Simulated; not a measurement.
# Calculated records

```json
{"subject": "Ti3AlC (Pm-3m): phonons and vibrational spectra", "lattice_ang": [[4.1399, 0.0, 0.0], [0.0, 4.1399, 0.0], [0.0, 0.0, 4.1399]], "atoms": [["Ti", 0.5, 0.5, 0.0], ["Ti", 0.5, 1.0, 0.5], ["Ti", 1.0, 0.5, 0.5], ["Al", 0.0, 0.0, 1.0], ["C", 0.5, 0.5, 0.5]], "method": "DFT PBEsol, scalar-relativistic, plane waves, PAW; PAW set soft_1", "program": "unnamed code", "settings_of_one_run": "cutoff 420 eV, 8×8×8 k-mesh, 4×4×4 q-mesh, Methfessel-Paxton occupations, smearing width 0.2 eV, PAW set soft 1", "cost": "4 runs, 13 min in all on 4 threads of Arm Neoverse V2, shared host (the runs of this entry)", "notes": "The program’s warnings: vibrations at or below zero. With no gap, or one that is small against the smearing, the frequencies hang on the k mesh and the smearing, most of all near Kohn anomalies. The phonon runs are without spin polarisation, although the cell has an odd electron count. The PAW files were made for PBE and serve the other functionals too. These are harmonic frequencies at zero temperature: anharmonic shifts, linewidths and thermal expansion are left out.", "results": {"space_group_after_relaxation_within_0p01_a": "Pm-3m", "volume_per_atom": "14.2 Å³", "electronic_character": "no gap on this mesh", "highest_optical_mode_at_the_zone_centre_no_lo_to_term": "709 cm⁻¹", "lowest_optical_zone_centre_mode": "227 cm⁻¹", "lowest_mode_on_the_q_mesh_acoustic_modes_at_gamma_apart": "-21.1 cm⁻¹", "highest_frequency_on_the_path_or_at_a_solved_wavevector": "709 cm⁻¹", "imaginary_modes_on_the_4x4x4_q_mesh": "yes"}}
```

[Logs are printed without paths, hosts, clocks, repeated set-up lines and the standing remarks that a program may print on its own settings, such as how far it seeks lower states.]

[Hosts, paths, dates, database ids (printed as entryN), source tags and the programs' standing remarks are cut or masked in the printed files.]
